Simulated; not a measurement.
# MgI2: convergence and level of theory in optics

Settings are changed, step by step, from a base run on MgI2. The cell comes from an older database entry, whose edges can differ from later determinations, mostly by under a per cent.

Program: an electronic-structure code. Level of theory: DFT, PBE, plane-wave PAW, default files, scalar-relativistic, independent-particle optical response without local fields. Results are calculated unless marked as measured.

The database entry behind the starting cell has ideal inner coordinates that were not refined, so it need not match the best structure at ambient conditions.

**1. Set-up**

Symmetry: P-3m1, No. 164, trigonal system. Conventional cell: a = 4.140 Å, b = 4.140 Å, c = 6.880 Å, α = 90.00°, β = 90.00°, γ = 120.00°. Nearest to I lie 3 Mg at 2.94 Å. Mg has 6 I at 2.94 Å nearest. Farther neighbours and most contacts between anions are not listed.

**2. Spectrum**

The spectrum is a sum over vertical transitions between filled and empty bands at the fixed density, so many empty bands are needed.

The input, input.yaml:

```yaml
crystal:
  lattice:
    - [4.14, 0.0, 0.0]
    - [-2.07, 3.5853451717, 0.0]
    - [0.0, 0.0, 6.88]
  atoms:
    - { symbol: I, position: [0.6666666667, 0.3333333333, 0.75] }
    - { symbol: I, position: [0.3333333333, 0.6666666667, 0.25] }
    - { symbol: Mg, position: [0.0, 0.0, 0.0] }
kpoints:
  mp_grid: { grid: [6, 6, 4] }
scf:
  occupations: { method: fixed }
hamiltonian:
  xc: pbe
  pseudopotentials: { kind: paw }
output:
  optics:
    e_range: [0, 22]
    de: 0.05
    sigma: 0.2
    nscf_kmesh: { grid: [9, 9, 5] }
    bands: { spectra_wanted_up_to: 22 }
```

Run with:

```
$ dft run input.yaml --threads 4 --pin off --max-ram 8192MiB --backend cpu --events-out ev --progress --plain --runs-dir out
```

Numbers of over 12 decimals in the logs are rounded to 6 here.

Log:

```text
[...]
Crystal: 3 atoms, lattice volume = 102.122 Å³
Basis set: ecut = 420 eV, 1979 PW (Γ)
Bands: 27, of which v1, the nominal top of the filled ones, is band 22 counted from 1 (21 counted from 0)
[...]
Space group: P-3m1 (ITA 164), of the structure as read, at distance tolerance 4.7e-5 Å
k-points: 24 of 144
[...]
preconditioner: auto → Resta (q_TF=auto, 2.371 Å⁻¹)  ε∞=3.1  [insulator: Δε(μ)=3.481 eV  Ē_g=10.125 eV  n_scr=22 (ndim 8)  ℏωp=14.7 eV  f_vac=0.077  ε∞_Penn≈3.1]
[...]
SCF 1 converged in 10 iterations: F = -16952.764584 eV  dr2 = 8.65e-13
[...]
SCF converged after 10 iterations
Free energy (F): -16952.764584 eV
[...]
Fermi energy:    4.966308 eV
[...]
(head of the table of spectra)
# eps_inf(xx yy zz) = 5.033575 5.033575 4.932419
# eps_inf_bands = all
# eps_inf_summed_bands(xx yy zz) = 5.006093 5.006093 4.904791
# eps_inf_completed(xx yy zz) = 5.033575 5.033575 4.932419
# k_sum = mesh_cells
# eps2_relative_error = 0.0010
# eps_inf_relative_error = 0.0038
# f_sum_n_eff(xx yy zz) = 31.365996 31.365996 31.341013 of n_electrons = 44.000000
# f_sum_n_eff_momentum_only(xx yy zz) = 15.840519 15.840519 15.822682
# n_bands = 75
# n_bands_set_by = photon_energy
# valid_up_to_ev = 30.964788
# evaluated_top_ev = 108.950000
# all_electron_strengths = true
# band_completion = completed
# lanczos_steps = 5
# wanted_up_to_ev = 22.000000
# change_inside_cells = 0.0005 (estimated)
```

Elapsed: 32 s, on 4 threads of Intel Xeon Platinum 8488C (Sapphire Rapids), shared host; peak memory 1.4 GiB; 2.1 min of CPU time.

Numbers from this step:

```
electronic dielectric constant ε∞, mean over x, y and z (by symmetry where fewer were run)                                                          : 5.000
absorption onset, first axis (α over 10⁴ cm⁻¹, or the direct gap if that lies higher)                                                               : 3.642 eV
main peak of Im epsilon, first axis                                                                                                                 : 7.045 eV
centre of weight of the strongest loss peak in the window                                                                                           : 16.67 eV
photocurrent from vertical transitions in a film 500 nm thick on a perfect mirror (two passes), AM1.5G, no front reflection, all carriers collected : 0.2200 mA/cm²
least direct gap on the mesh                                                                                                                        : 3.642 eV
bands summed                                                                                                                                        : 75
spectra valid up to                                                                                                                                 : 30.96 eV
program's estimate of the k-sum error in Im epsilon                                                                                                 : 0.1 %
electrons in the f-sum                                                                                                                              : 31.37
```

Im ε against photon energy; read off at these points:

| photon energy (eV) | E ∥ x or y | E ∥ z |
| --- | --- | --- |
| 3.0 | 0 | 0 |
| 4.0 | 0.939 | 0.760 |
| 5.0 | 8.25 | 4.65 |
| 6.0 | 8.36 | 11.9 |
| 6.2 | 8.77 | 12.7 |
| 7.0 | 9.62 | 8.68 |
| 8.0 | 6.79 | 7.54 |
| 9.0 | 2.65 | 2.29 |
| 10.0 | 2.26 | 2.04 |
| 11.0 | 1.47 | 1.38 |
| 12.0 | 1.02 | 1.00 |
| 13.0 | 0.747 | 0.869 |
| 14.0 | 0.546 | 0.671 |
| 15.0 | 0.587 | 0.501 |
| 16.0 | 0.422 | 0.419 |
| 17.0 | 0.328 | 0.356 |
| 18.0 | 0.326 | 0.305 |
| 19.0 | 0.237 | 0.265 |
| 20.0 | 0.194 | 0.205 |
| 21.0 | 0.174 | 0.185 |
| 22.0 | 0.158 | 0.147 |

The Im ε (E ∥ x or y) has its highest peak at 7.05 eV. 

**3. Sum at the mesh points, 9×9×5**

How good is the plain sum over mesh points?

input.yaml: that of step 2 with these lines changed.

```diff
@@ -22,2 +22,3 @@
     nscf_kmesh: { grid: [9, 9, 5] }
+    kdotp_interpolation: "off"
     bands: { spectra_wanted_up_to: 22 }
```

Log:

```text
[...]
Crystal: 3 atoms, lattice volume = 102.122 Å³
Basis set: ecut = 420 eV, 1979 PW (Γ)
Bands: 27, of which v1, the nominal top of the filled ones, is band 22 counted from 1 (21 counted from 0)
[...]
k-points: 24 of 144
[...]
SCF 1 converged in 10 iterations: F = -16952.764584 eV  dr2 = 8.65e-13
[...]
SCF converged after 10 iterations
Free energy (F): -16952.764584 eV
[...]
Fermi energy:    4.966308 eV
[...]
(head of the table of spectra)
# eps_inf(xx yy zz) = 5.036541 5.036541 4.933003
# eps_inf_bands = all
# eps_inf_summed_bands(xx yy zz) = 5.009060 5.009060 4.905374
# eps_inf_completed(xx yy zz) = 5.036541 5.036541 4.933003
# k_sum = mesh_points (output.optics.kdotp_interpolation: off)
# eps_inf_relative_error = 0.0037
# f_sum_n_eff(xx yy zz) = 31.355117 31.355117 31.332328 of n_electrons = 44.000000
# f_sum_n_eff_momentum_only(xx yy zz) = 15.842033 15.842033 15.822759
# n_bands = 75
# n_bands_set_by = photon_energy
# valid_up_to_ev = 31.103241
# evaluated_top_ev = 108.900000
# all_electron_strengths = true
# band_completion = completed
# lanczos_steps = 5
# wanted_up_to_ev = 22.000000
```

It took 8.3 s on 4 threads; peak memory 0.72 GiB; 29 s of CPU time.

This step gave:

```
electronic dielectric constant ε∞, mean over x, y and z (by symmetry where fewer were run) : 5.002
centre of weight of the strongest loss peak in the window                                  : 16.65 eV
spectra valid up to                                                                        : 31.10 eV
electrons in the f-sum                                                                     : 31.36
```

The sum runs over mesh points 0.19 Å⁻¹ apart with no interpolation, so peaks are partly noise of the mesh and static values carry its error.

The runs together, line E ∥ x or y. Table of Im ε, E ∥ x or y by photon energy; read off at these points:

| photon energy (eV) | base run | sum at the mesh points, 9×9×5 |
| --- | --- | --- |
| 3.00 | 0 | 1.0e-5 |
| 3.50 | 0.0481 | 0.185 |
| 4.00 | 0.939 | 0.958 |
| 4.50 | 3.03 | 3.37 |
| 5.00 | 8.25 | 7.92 |
| 5.50 | 8.22 | 8.67 |
| 6.00 | 8.36 | 7.18 |
| 6.40 | 8.69 | 9.77 |
| 6.50 | 8.70 | 9.61 |
| 7.00 | 9.62 | 8.88 |
| 7.50 | 7.95 | 8.56 |
| 8.00 | 6.79 | 6.18 |
| 8.50 | 3.85 | 3.78 |
| 9.00 | 2.65 | 2.78 |
| 9.50 | 2.50 | 2.53 |
| 10.00 | 2.26 | 2.26 |
| 10.50 | 1.81 | 1.63 |
| 11.00 | 1.47 | 1.46 |
| 11.50 | 1.24 | 1.28 |
| 12.00 | 1.02 | 1.01 |
| 12.50 | 0.826 | 0.867 |
| 13.00 | 0.747 | 0.840 |
| 13.50 | 0.635 | 0.612 |
| 14.00 | 0.546 | 0.605 |
| 14.50 | 0.537 | 0.477 |
| 15.00 | 0.587 | 0.611 |
| 15.50 | 0.512 | 0.527 |
| 16.00 | 0.422 | 0.418 |
| 16.50 | 0.369 | 0.385 |
| 17.00 | 0.328 | 0.377 |
| 17.50 | 0.379 | 0.359 |
| 18.00 | 0.326 | 0.272 |
| 18.50 | 0.285 | 0.294 |
| 19.00 | 0.237 | 0.276 |
| 19.50 | 0.201 | 0.212 |
| 20.00 | 0.194 | 0.180 |
| 20.50 | 0.193 | 0.179 |
| 21.00 | 0.174 | 0.179 |
| 21.50 | 0.178 | 0.188 |
| 22.00 | 0.158 | 0.160 |

ε∞ stays at 5.00, the least direct gap stays at 3.64 eV and the centre of weight of the strongest loss peak stays at 16.7 eV, in 26 % of the base run's time.

**4. Norm-conserving files**

Norm-conserving potentials need a higher cutoff and treat the core region otherwise than PAW, so they check the potentials.

This step: DFT, PBE, plane waves, norm-conserving files, scalar-relativistic, independent-particle optical response without local fields.

input.yaml: that of step 3 with these lines changed.

```diff
@@ -15,3 +15,3 @@
   xc: pbe
-  pseudopotentials: { kind: paw }
+  pseudopotentials: { kind: nc }
 output:
@@ -22,3 +22,2 @@
     nscf_kmesh: { grid: [9, 9, 5] }
-    kdotp_interpolation: "off"
     bands: { spectra_wanted_up_to: 22 }
```

Log:

```text
[...]
Crystal: 3 atoms, lattice volume = 102.122 Å³
Basis set: ecut = 1142.878222 eV, 8989 PW (Γ)
Bands: 16, of which v1, the nominal top of the filled ones, is band 12 counted from 1 (11 counted from 0)
[...]
k-points: 24 of 144
[...]
SCF 1 converged in 8 iterations: F = -2323.223963 eV  dr2 = 3.48e-9
[...]
SCF converged after 8 iterations
Free energy (F): -2323.223963 eV
[...]
Fermi energy:    3.374295 eV
[...]
(head of the table of spectra)
# eps_inf(xx yy zz) = 5.033605 5.033605 4.929730
# eps_inf_bands = all
# eps_inf_summed_bands(xx yy zz) = 5.022002 5.022002 4.918153
# eps_inf_completed(xx yy zz) = 5.033605 5.033605 4.929730
# k_sum = mesh_cells
# eps2_relative_error = 0.0010
# eps_inf_relative_error = 0.0038
# f_sum_n_eff(xx yy zz) = 18.612497 18.612497 18.604134 of n_electrons = 24.000000
# f_sum_n_eff_momentum_only(xx yy zz) = 15.644645 15.644645 15.633031
# n_bands = 61
# n_bands_set_by = photon_energy
# valid_up_to_ev = 29.317940
# evaluated_top_ev = 107.400000
# band_completion = completed
# lanczos_steps = 10
# wanted_up_to_ev = 22.000000
# change_inside_cells = 0.0003 (estimated)
```

Elapsed: 54 s, on 4 threads; peak memory 1.7 GiB; 3.3 min of CPU time.

Read-outs, printed or worked out from the files:

* electronic dielectric constant ε∞, mean over x, y and z (by symmetry where fewer were run): 4.999
* absorption onset, first axis (α over 10⁴ cm⁻¹, or the direct gap if that lies higher): 3.631 eV
* main peak of Im epsilon, first axis: 7.048 eV
* centre of weight of the strongest loss peak in the window: 17.34 eV
* photocurrent from vertical transitions in a film 500 nm thick on a perfect mirror (two passes), AM1.5G, no front reflection, all carriers collected: 0.2318 mA/cm²
* least direct gap on the mesh: 3.631 eV
* bands summed: 61
* spectra valid up to: 29.32 eV
* electrons in the f-sum: 18.61

The runs together, line E ∥ x or y. Im ε, E ∥ x or y against photon energy; read off at these points:

| photon energy (eV) | base run | norm-conserving files |
| --- | --- | --- |
| 3 | 0 | 0 |
| 4 | 0.939 | 0.959 |
| 5 | 8.25 | 8.31 |
| 6 | 8.36 | 8.40 |
| 7 | 9.62 | 9.74 |
| 8 | 6.79 | 6.90 |
| 9 | 2.65 | 2.71 |
| 10 | 2.26 | 2.33 |
| 11 | 1.47 | 1.52 |
| 12 | 1.02 | 1.05 |
| 13 | 0.747 | 0.777 |
| 14 | 0.546 | 0.571 |
| 15 | 0.587 | 0.618 |
| 16 | 0.422 | 0.446 |
| 17 | 0.328 | 0.347 |
| 18 | 0.326 | 0.345 |
| 19 | 0.237 | 0.253 |
| 20 | 0.194 | 0.209 |
| 21 | 0.174 | 0.188 |
| 22 | 0.158 | 0.170 |

ε∞ stays at 5.00, the least direct gap goes from 3.64 to 3.63 eV, the onset goes from 3.64 to 3.63 eV and the main peak hardly moves (7.045 to 7.048 eV), at 1.7 times the base run's time.

**5. All-electron LAPW**

An all-electron basis checks the pseudopotential approximation; it sums at mesh points, without interpolation.

This step: DFT, PBE, all-electron LAPW, scalar-relativistic, independent-particle optical response without local fields.

input.yaml: that of step 4 with these lines changed.

```diff
@@ -15,3 +15,3 @@
   xc: pbe
-  pseudopotentials: { kind: nc }
+  pseudopotentials: { kind: all_electron, lapw: {} }
 output:
```

Log:

```text
[...]
Crystal: 3 atoms, lattice volume = 102.122 Å³
Basis set: ecut = 202.148212 eV, 663 PW (Γ), exchange–correlation at level 2
Bands: 36, of which v1, the nominal top of the filled ones, is band 30 counted from 1 (29 counted from 0)
[...]
k-points: 24 of 144
[...]
SCF 1 converged in 12 iterations: F = -392738.300622 eV  dr2 = 4.63e-12
[...]
SCF converged after 12 iterations
Free energy (F): -392738.300622 eV
[...]
Fermi energy:    6.177088 eV
[...]
(head of the table of spectra)
# eps_inf(xx yy zz) = 5.015730 5.015730 4.911778
# eps_inf_bands = summed_not_served
# eps_inf_summed_bands(xx yy zz) = 5.015730 5.015730 4.911778
# eps_inf_relative_error = 0.0035
# f_sum_n_eff(xx yy zz) = 33.105630 33.105630 33.071247 of n_electrons = 60.000000
# n_bands = 87
# n_bands_set_by = photon_energy
# valid_up_to_ev = 32.475411
# evaluated_top_ev = 208.900000
```

Wall time 21 s (4 threads); peak memory 0.69 GiB.

Numbers from this step:

```
electronic dielectric constant ε∞, mean over x, y and z (by symmetry where fewer were run) : 4.981
centre of weight of the strongest loss peak in the window                                  : 16.87 eV
least direct gap on the mesh                                                               : 3.639 eV
bands summed                                                                               : 87
spectra valid up to                                                                        : 32.48 eV
electrons in the f-sum                                                                     : 33.11
```

The sum runs over mesh points 0.19 Å⁻¹ apart with no interpolation, so peaks are partly noise of the mesh and static values carry its error.

The Im ε, E ∥ x or y has structure finer than the step of the table below, so its rows give means over 1 eV, whole bins alone (the curve runs from 0 to 22 eV). Peaks (eV: height): base run 7.0: 9.65; all-electron LAPW 5.5: 8.78, 6.4: 9.77.

The runs together, line E ∥ x or y. Table of Im ε, E ∥ x or y by photon energy; means over each step:

| photon energy (eV) | base run | all-electron LAPW |
| --- | --- | --- |
| 2 | 0 | 0 |
| 3 | 0.00340 | 0.0179 |
| 4 | 1.06 | 1.07 |
| 5 | 7.11 | 7.19 |
| 6 | 8.56 | 8.48 |
| 7 | 9.05 | 9.19 |
| 8 | 6.44 | 6.25 |
| 9 | 2.82 | 2.88 |
| 10 | 2.23 | 2.24 |
| 11 | 1.49 | 1.47 |
| 12 | 1.02 | 1.00 |
| 13 | 0.740 | 0.781 |
| 14 | 0.560 | 0.536 |
| 15 | 0.560 | 0.564 |
| 16 | 0.429 | 0.432 |
| 17 | 0.346 | 0.353 |
| 18 | 0.329 | 0.309 |
| 19 | 0.239 | 0.256 |
| 20 | 0.195 | 0.186 |
| 21 | 0.181 | 0.183 |

ε∞ goes from 5.00 to 4.98, the least direct gap stays at 3.64 eV and the centre of weight of the strongest loss peak goes from 16.7 to 16.9 eV, in 66 % of the base run's time. This run lacks the estimate for the higher bands; the summed bands alone gave 4.97 in the other. Part of this change is the error of a sum at mesh points without interpolation, not the method.

**6. Cost and result**

Times are for 4 threads of Intel Xeon Platinum 8488C (Sapphire Rapids), shared host. The series side by side:

| no. | run | centre of weight of the strongest loss peak in the window (eV) | electronic dielectric constant ε∞, mean over x, y and z (by symmetry where fewer were run) | least direct gap on the mesh (eV) | time | memory (GiB) |
| --- | --- | --- | --- | --- | --- | --- |
| 1 | spectrum | 16.67 | 5.000 | 3.642 | 32 s | 1.4 |
| 2 | sum at the mesh points, 9×9×5 (k not converged) | 16.65 | 5.002 | 3.642 | 8.3 s | 0.72 |
| 3 | norm-conserving files | 17.34 | 4.999 | 3.631 | 54 s | 1.7 |
| 4 | all-electron LAPW (k not converged) | 16.87 | 4.981 | 3.639 | 21 s | 0.69 |

**7. Results**

| Quantity | Value |
| --- | --- |
| electronic dielectric constant ε∞, mean over x, y and z (by symmetry where fewer were run) (independent particles) | 5.00 |
| absorption onset, first axis (α over 10⁴ cm⁻¹, or the direct gap if that lies higher) | 3.64 eV |
| main peak of Im epsilon, first axis | 7.04 eV |
| centre of weight of the strongest loss peak in the window, first axis | 16.7 eV |
| photocurrent from vertical transitions in a film 500 nm thick on a perfect mirror (two passes), AM1.5G, no front reflection, all carriers collected | 0.220 mA/cm² |

What this shows: ε∞ changes by under 1 % in “all-electron LAPW, against the summed bands alone”, “sum at the mesh points, 9×9×5” and “norm-conserving files”. Absorption passes 10⁴ cm⁻¹ from the direct gap on, 3.64 eV, in the ultraviolet, so the visible is passed. Excitons and phonon-assisted transitions are missing, and so are local fields; PBE gaps are as a rule too small, which pulls the onset down and ε∞ up. In the base run ε includes the program's bounded estimate of what the bands above those summed add. Spin-orbit coupling is left out although heavy atoms are present.

[Logs are printed without paths, hosts, clocks, repeated set-up lines and the standing remarks that a program may print on its own settings, such as how far it seeks lower states.]

[Hosts, paths, dates, database ids (printed as entryN), source tags and the programs' standing remarks are cut or masked in the printed files.]
